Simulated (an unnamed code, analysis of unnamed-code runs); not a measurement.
# F_Br-Bi_Mg in monolayer MgBr2: energy, spin and levels

Question: what does F_Br-Bi_Mg cost in monolayer MgBr2, which spin state does it take, and where do its states lie against the vacuum level? Model: a cell of 27 host atoms with 1 Br and 1 Mg taken out and 1 F and 1 Bi put in, with vacuum above and below.

Program: the unnamed code. Level of theory: plane-wave PAW DFT, PBE; supercells relaxed in a periodic cell with vacuum, the primitive cell and the final single points with the Coulomb interaction cut along the normal. Results are calculated unless marked as measured.

Most raw output is cut from this account.

The database entry behind the starting cell has ideal inner coordinates that were not refined, so it need not match the best structure at ambient conditions.

**1. The structure**

The cell holds 27 atoms: 8 Mg, 17 Br, 1 F and 1 Bi. Cell: a = 11.641 Å, b = 11.641 Å, c = 33.000 Å, α = 90.0°, β = 90.0°, γ = 120.0°. It derives from MgBr2 (MgBr2 monolayer (from P-3m1)), repeated 3×3×1. Vacuum lies along c. Nearest the centre at fractional (0.667, 0.500, 0.476): F15 at 1.33 Å, Bi22 at 1.37 Å, Br23 at 3.00 Å, Br26 at 3.00 Å, Br24 at 3.05 Å, Br27 at 3.05 Å, Mg10 at 3.07 Å, Mg13 at 3.07 Å.

Coordinates:

```xyz
27
Lattice="11.6413 0.0000 0.0000 -5.8206 10.0817 0.0000 0.0000 0.0000 33.0000" Properties=species:S:1:pos:R:3
Mg    0.0000    2.2404   16.5000
Br    0.0000    0.0000   18.0081
Br    1.9402    1.1202   14.9919
Mg   -1.9402    5.6009   16.5000
Br   -1.9402    3.3606   18.0081
Br    0.0000    4.4807   14.9919
Mg   -3.8804    8.9615   16.5000
Br   -3.8804    6.7211   18.0081
Br   -1.9402    7.8413   14.9919
Mg    3.8804    2.2404   16.5000
Br    3.8804    0.0000   18.0081
Br    5.8206    1.1202   14.9919
Mg    1.9402    5.6009   16.5000
Br    1.9402    3.3606   18.0081
F     3.8804    4.4807   14.9919
Mg    0.0000    8.9615   16.5000
Br    0.0000    6.7211   18.0081
Br    1.9402    7.8413   14.9919
Mg    7.7609    2.2404   16.5000
Br    7.7609    0.0000   18.0081
Br    9.7011    1.1202   14.9919
Bi    5.8206    5.6009   16.5000
Br    5.8206    3.3606   18.0081
Br    7.7609    4.4807   14.9919
Mg    3.8804    8.9615   16.5000
Br    3.8804    6.7211   18.0081
Br    5.8206    7.8413   14.9919
```

The cell's shortest repeat is 11.6 Å.

**2. The perfect sheet**

One layer is cut from the bulk crystal and relaxed, atoms and in-plane cell, with the Coulomb interaction cut along the normal so that the layer doesn't feel its images.

The input, cell/input.yaml:

```yaml
crystal:
  lattice:
    - [3.81, 0.0, 0.0]
    - [-1.905, 3.299557, 0.0]
    - [0.0, 0.0, 27.13]
  atoms:
    - { symbol: Mg, position: [0.3333333, 0.6666667, 0.5] }
    - { symbol: Br, position: [0.0, 0.0, 0.5576852] }
    - { symbol: Br, position: [0.6666667, 0.3333333, 0.4423148] }
  periodic: [true, true, false]
basis:
  ecutwfc: 420
  xc_grid: 2
hamiltonian:
  xc: pbe
kpoints:
  mp_grid: { grid: [10, 10, 1] }
scf:
  occupations: { method: fermi_dirac, width: 0.02 }
  max_iter: 60
relax:
  f_tol: 0.005
  max_steps: 60
  cell: {}
output:
  forces: true
checkpoint:
  write: "../cell.run"
  compress: false
  write_wavefunctions: false
  write_every: 100000
```

Run with:

```sh
$ dft run input.yaml --threads 4 --pin off --max-ram 15073MiB --backend cpu --events-out ev --progress --plain --runs-dir out
```

Elapsed: 8.2 s, on 4 threads of Arm Neoverse V1, shared host; peak memory 0.61 GiB; 29 s of CPU time.

The in-plane vectors went from 3.810 and 3.810 Å, as in the bulk, to 3.880 and 3.880 Å; the layer is 3.02 Å thick between its outer atoms.

**3. Does the sheet stay flat and symmetric?**

The defect-free supercell is relaxed from atoms displaced by 0.08 Å at random. A buckling or a charge-density wave of the sheet itself would otherwise be counted to the defect.

The input, pristine.relax/input.yaml:

```yaml
crystal:
  lattice:
    - [11.6412933903, 0.0, 0.0]
    - [-5.8206466952, 10.0816558089, 0.0]
    - [0.0, 0.0, 15.0]
  atoms:
    - { symbol: Mg, position: [0.1111111111, 0.2222222222, 0.5] }
    - { symbol: Br, position: [0.0, 0.0, 0.6005422837] }
    - { symbol: Br, position: [0.2222222222, 0.1111111111, 0.3994577163] }
    - { symbol: Mg, position: [0.1111111111, 0.5555555556, 0.5] }
[... 17 atom lines left out ...]
    - { symbol: Mg, position: [0.7777777778, 0.5555555556, 0.5] }
    - { symbol: Br, position: [0.6666666667, 0.3333333333, 0.6005422837] }
    - { symbol: Br, position: [0.8888888889, 0.4444444444, 0.3994577163] }
    - { symbol: Mg, position: [0.7777777778, 0.8888888889, 0.5] }
    - { symbol: Br, position: [0.6666666667, 0.6666666667, 0.6005422837] }
    - { symbol: Br, position: [0.8888888889, 0.7777777778, 0.3994577163] }
basis:
  ecutwfc: 420
  xc_grid: 2
hamiltonian:
  xc: pbe
kpoints:
  mp_grid: { grid: [2, 2, 1] }
scf:
  occupations: { method: fermi_dirac, width: 0.01 }
  max_iter: 60
output:
  forces: true
relax:
  f_tol: 0.015
  max_steps: 100
  random_displacement: { amplitude: 0.08, seed: 10008 }
```

Elapsed: 54 s, on 4 threads; peak memory 4.1 GiB.

A first try of the k-points missed the dense mesh's energy by 27 meV an atom, so the mesh was refined. At a 2×2×1 Γ-centred mesh the symmetric supercell lies within 1 meV an atom of the primitive cell's dense mesh.

It returns to the energy of the symmetric cell, so the symmetric sheet is kept as the host.

**4. Band edges against the vacuum level**

With the interaction cut along the normal, the potential far from the sheet is the zero of energy, so band edges and defect states of different cells share one scale, as long as a cell has no dipole along the normal.

The input, host/input.yaml:

```yaml
crystal:
  lattice:
    - [3.8804311301, 0.0, 0.0]
    - [-1.9402155651, 3.3605519363, 0.0]
    - [0.0, 0.0, 33.0]
  atoms:
    - { symbol: Mg, position: [0.3333333333, 0.6666666667, 0.5] }
    - { symbol: Br, position: [0.0, 0.0, 0.5457010381] }
    - { symbol: Br, position: [0.6666666667, 0.3333333333, 0.4542989619] }
  periodic: [true, true, false]
basis:
  ecutwfc: 420
  xc_grid: 2
hamiltonian:
  xc: pbe
kpoints:
  mp_grid: { grid: [6, 6, 1] }
  band_path: { path: [VBM, CBM], npoints: 1 }
scf:
  occupations: { method: fixed }
  max_iter: 60
output:
  forces: true
  eigenvalues: true
  write_potential: true
  volumetric_format: npy
```

The job ended after 2.6 s (4 threads; peak memory 0.57 GiB; 8.7 s of CPU time).

The band edges were searched for over the zone, on the density of this mesh. The valence top lies 7.42 eV and the conduction bottom 2.65 eV below the vacuum level: a gap of 4.77 eV.

**5. Relaxing the neutral defect**

Atoms start from random displacements, so no symmetry is imposed. The relaxation runs in a plain periodic cell, 17 Å high against 33 Å with the cut-off, with 14 Å between the perfect sheet and its image; that is cheaper, but a defect with a dipole feels the field of its images there. The electron count is odd, and the moment is held at 1 μB.

The input, q0_M1.relax/input.yaml:

```yaml
crystal:
  lattice:
    - [11.64129339, 0.0, 0.0]
    - [-5.8206467, 10.08165581, 0.0]
    - [0.0, 0.0, 17.0]
  atoms:
    - { symbol: Mg, position: [0.11111111, 0.22222222, 0.5] }
    - { symbol: Br, position: [0.0, 0.0, 0.58871378] }
    - { symbol: Br, position: [0.22222222, 0.11111111, 0.41128622] }
    - { symbol: Mg, position: [0.11111111, 0.55555556, 0.5] }
    - { symbol: Br, position: [0.0, 0.33333333, 0.58871378] }
    - { symbol: Br, position: [0.22222222, 0.44444444, 0.41128622] }
    - { symbol: Mg, position: [0.11111111, 0.88888889, 0.5] }
    - { symbol: Br, position: [0.0, 0.66666667, 0.58871378] }
[... 15 atom lines left out ...]
    - { symbol: Br, position: [0.88888889, 0.44444444, 0.41128622] }
    - { symbol: Mg, position: [0.77777778, 0.88888889, 0.5] }
    - { symbol: Br, position: [0.66666667, 0.66666667, 0.58871378] }
    - { symbol: Br, position: [0.88888889, 0.77777778, 0.41128622] }
basis:
  ecutwfc: 420
  xc_grid: 2
hamiltonian:
  xc: pbe
kpoints:
  mp_grid: { grid: [2, 2, 1] }
magnetization:
  spin_polarized: true
  initial_magnetization: 1
  spin_locking: { lock_magnetization: hard }
scf:
  occupations: { method: fixed }
  max_iter: 60
output:
  forces: true
relax:
  f_tol: 0.02
  max_steps: 80
  random_displacement: { amplitude: 0.03, seed: 9958 }
```

Run time: 5.9 min. Hardware: 4 threads; peak memory 5.3 GiB.

In the next tables energies count from the displaced start, and moves from the positions in the input.

Relaxation path:

```csv
step,energy less that of the first step (eV),largest force component (eV/Å)
1,0.0000,2.3595
2,-1.5508,1.1560
3,-2.0878,1.1786
4,-2.5099,0.9331
5,-2.8077,0.3047
6,-2.9390,0.2203
7,-2.9724,0.1192
8,-2.9902,0.0890
9,-2.9925,0.1050
10,-2.9955,0.0413
11,-2.9965,0.0181
```

The atoms that moved most (Å, from the sites as typed, ahead of the random displacement, the mean shift of all atoms taken out):

```
atom      dx      dy      dz  length
 F15  -0.569  -0.329   0.848   1.073
Bi22  -0.079  -0.046  -0.529   0.537
Br24   0.287  -0.071  -0.230   0.375
Br27   0.082   0.284  -0.230   0.375
Br14  -0.190  -0.110   0.282   0.357
 Br8   0.260   0.150   0.055   0.305
Mg10  -0.168   0.135   0.080   0.230
Mg13   0.033  -0.213   0.080   0.230
```

Final coordinates:

```xyz
27
Lattice="11.6413 0.0000 0.0000 -5.8206 10.0817 0.0000 0.0000 0.0000 17.0000" Properties=species:S:1:pos:R:3
Mg   -0.0260    2.2228    8.5925
Br   -0.0326   -0.0776    9.9866
Br    1.9299    1.1730    7.0444
Mg   -1.8475    5.6665    8.5483
Br   -2.0213    3.3672    9.9866
Br    0.0429    4.4415    7.0443
Mg   -3.7751    9.0051    8.5481
Br   -3.6175    6.8704   10.0644
Br   -1.8783    7.8745    6.9518
Mg    3.7158    2.3745    8.5819
Br    3.9554    0.0763    9.9940
Br    5.7808    1.2150    6.9600
Mg    1.9764    5.3873    8.5817
Br    1.7532    3.2499   10.2917
F     3.3144    4.1513    7.8415
Mg    0.0402    8.9821    8.4307
Br    0.1060    6.7439    9.9937
Br    2.0045    7.7557    6.9598
Mg    7.7660    2.2036    8.4291
Br    7.7697    0.0025    9.9582
Br    9.7163    1.1265    6.9581
Bi    5.7452    5.5547    7.9728
Br    5.8321    3.3446    9.9348
Br    8.0516    4.4092    6.7634
Mg    3.8533    8.9803    8.4288
Br    3.8749    6.7351    9.9344
Br    5.9063    8.1248    6.7634
```

Neighbours of the ideal centre at the end:

| atom | distance (Å) |
| --- | --- |
| Bi22 | 1.063 |
| F15 | 1.779 |
| Br26 | 2.956 |
| Br23 | 2.959 |
| Mg13 | 3.021 |
| Mg10 | 3.024 |
| Br27 | 3.396 |
| Br24 | 3.399 |

With the common shift of the atoms taken out, the largest displacement is 1.07 Å, and the sheet with its defect is 0.51 Å thicker than the perfect one.

**6. Energies and states on the vacuum scale**

Single points with the cut-off give energies without the images along the normal, and levels against the vacuum; the images in the plane remain.

The cell differs from the one that the last finished run ended in (c 17.000 → 33.000 Å).

The input, q0_M1.point.pbe/input.yaml:

```yaml
crystal:
  lattice:
    - [11.64129339, 0.0, 0.0]
    - [-5.8206467, 10.08165581, 0.0]
    - [0.0, 0.0, 33.0]
  atoms:
    - { symbol: Mg, position: [0.10800577, 0.22048141, 0.50280276] }
    - { symbol: Br, position: [-0.00664835, -0.00770192, 0.54504779] }
[... 7 atom lines left out ...]
    - { symbol: Mg, position: [0.43695425, 0.23553073, 0.50248297] }
[... 2 atom lines left out ...]
    - { symbol: Mg, position: [0.4369536, 0.53436409, 0.50247629] }
[... 1 atom line left out ...]
    - { symbol: F, position: [0.49059963, 0.41177202, 0.48004419] }
[... 6 atom lines left out ...]
    - { symbol: Bi, position: [0.76899825, 0.5509664, 0.48402378] }
    - { symbol: Br, position: [0.66685842, 0.33175388, 0.54347769] }
[... 2 atom lines left out ...]
    - { symbol: Br, position: [0.66688614, 0.66805421, 0.54346584] }
    - { symbol: Br, position: [0.91030795, 0.80589642, 0.44737563] }
  periodic: [true, true, false]
basis:
  ecutwfc: 420
  xc_grid: 2
hamiltonian:
  xc: pbe
kpoints:
  mp_grid: { grid: [2, 2, 1] }
magnetization:
  spin_polarized: true
  initial_magnetization: 1
  spin_locking: { lock_magnetization: hard }
scf:
  occupations: { method: fixed }
  max_iter: 60
output:
  forces: true
  eigenvalues: true
  eigenstates: { localisation: true }
  populations: true
  dos: { e_range: [-4, 4], de: 0.05, method: smearing }
checkpoint:
  write: "../q0_M1.point.pbe.run"
  compress: false
  write_wavefunctions: false
  write_every: 100000
```

Run time: 2.8 min. Hardware: 4 threads; peak memory 11 GiB.

With the cut-off the largest force on the relaxed structure is 0.030 eV/Å, so the structure stays at rest.

States next to the filling edge at the first k-point, on the run's own zero (eigenstates.tsv). The participation number counts the atoms that a state is spread over, of 27; bands count from 0.

```
spin  band  energy (eV)  occupation  participation  largest share on  share
down   104       -7.582        1.00           13.3              Br14   0.11
down   105       -7.575        1.00            9.7              Br14   0.24
down   106       -7.552        1.00            8.9              Br12   0.20
down   107       -7.526        1.00           15.5              Br21   0.10
down   108       -7.377        1.00           11.2              Br14   0.18
down   109       -7.235        1.00            5.7               Br8   0.37
down   110       -4.085        0.00            2.5              Bi22   0.61
down   111       -3.123        0.00            3.5              Bi22   0.50
down   112       -3.112        0.00            3.4              Bi22   0.50
down   113       -2.527        0.00           25.4              Mg16   0.06
down   114       -1.602        0.00           13.1              Mg19   0.16
  up   105       -7.582        1.00            9.4              Br14   0.25
  up   106       -7.556        1.00            8.7              Br18   0.21
  up   107       -7.548        1.00           15.5              Br21   0.11
  up   108       -7.382        1.00           10.9              Br14   0.19
  up   109       -7.283        1.00            7.6               Br8   0.29
  up   110       -4.918        1.00            2.6              Bi22   0.60
  up   111       -3.371        0.00            3.4              Bi22   0.50
  up   112       -3.347        0.00            3.5              Bi22   0.50
  up   113       -2.536        0.00           25.4              Mg16   0.06
  up   114       -1.604        0.00           13.2              Mg19   0.16
  up   115       -1.557        0.00            9.8              Mg16   0.22
```

Under PBE at the first k-point of a 2×2×1 Γ-centred mesh, the highest filled state is spin up, spread over 3 of 27 atoms, and the lowest empty one, 0.83 eV above it, is spin down, spread over 3 of 27 atoms.

Valence electrons by atom (Löwdin), nearest atoms first, with the excess over far atoms of the same element, which can also hold differences between inequivalent host sites (the log counts sites from 0):

| atom | distance from the centre (Å) | electrons | excess |
| --- | --- | --- | --- |
| Bi22 | 1.06 | 14.414 | - |
| F15 | 1.78 | 7.763 | - |
| Br26 | 2.96 | 7.456 | -0.154 |
| Br23 | 2.96 | 7.456 | -0.154 |
| Mg13 | 3.02 | 8.534 | -0.057 |
| Mg10 | 3.02 | 8.534 | -0.057 |
| Br27 | 3.40 | 7.415 | -0.195 |
| Br24 | 3.40 | 7.415 | -0.195 |

The largest moments in the atoms' spheres: Bi22 0.32, Br8 0.07, F15 0.02, Br26 0.01, Br23 0.01, Br24 0.01 μB.

Formation energy from total energies, with Br (solid Br2 (Cmce)), F (F2 molecule), Mg (hcp) and Bi (A7 rhombohedral) as references:

```
total moment (μB)  formation energy (eV)
                1                   1.25
```

At the limits that the elements set: -3.27 eV (Br-rich) and -1.01 eV (Mg-rich); other compounds of these elements are not counted.

Levels in the gap that spread over about a quarter of the atoms at most (wider ones, and those within about 0.1 eV of an edge, are left out):

```csv
spin,occupation,above the perfect sheet's valence top (eV),atoms it spreads over
down,1.00,0.18,5.7
down,0.00,3.33,2.5
down,0.00,4.29,3.5
down,0.00,4.30,3.4
up,1.00,0.13,7.6
up,1.00,2.50,2.6
up,0.00,4.04,3.4
up,0.00,4.07,3.5
```

**7. What came out**

```
valence top of the perfect sheet below vacuum                               : 7.42 eV
gap of the perfect sheet (PBE)                                              : 4.77 eV
largest displacement, common shift taken out                                : 1.07 Å
atoms nearest to the centre                                                 : Bi 1.06, F 1.78, Br 2.96, Br 2.96, Mg 3.02, Mg 3.02 Å
formation energy, elements as references (PBE)                              : 1.25 eV
moment of the lowest state among those obtained                             : 1 μB
levels over 0.1 eV inside the gap, on about a quarter of the atoms or fewer : 8
```

Under PBE the neutral defect costs 1.25 eV against the perfect sheet and the elements' reference phases, with the moment held at 1 μB, the only one obtained. 8 localised Kohn–Sham levels lie inside the gap, counting those on about a quarter of the atoms or fewer and clear of the band edges; the highest filled one is 2.50 eV above the valence top; the lowest empty one is 1.44 eV below the conduction bottom. Keep in mind: the images lie 11.6 Å apart in the plane; semilocal functionals make the gap too small and spread bound carriers; Kohn–Sham levels are not transition levels, and excitons, strong in sheets, are left out; spin–orbit coupling, which matters for the heavy atoms here, is left out; the binding of the gas molecule that sets a chemical potential is uncorrected; a free-standing sheet, no substrate.

[Logs are printed without paths, hosts, clocks, repeated set-up lines and the standing remarks that a program may print on its own settings, such as how far it seeks lower states.]

[Hosts, paths, dates, database ids (printed as entryN), source tags and the programs' standing remarks are cut or masked in the printed files.]

[Maps of the electrostatic potential energy from the unnamed code leave out the sawtooth potential of an applied field or a dipole correction, so their vacuum need not be flat.]
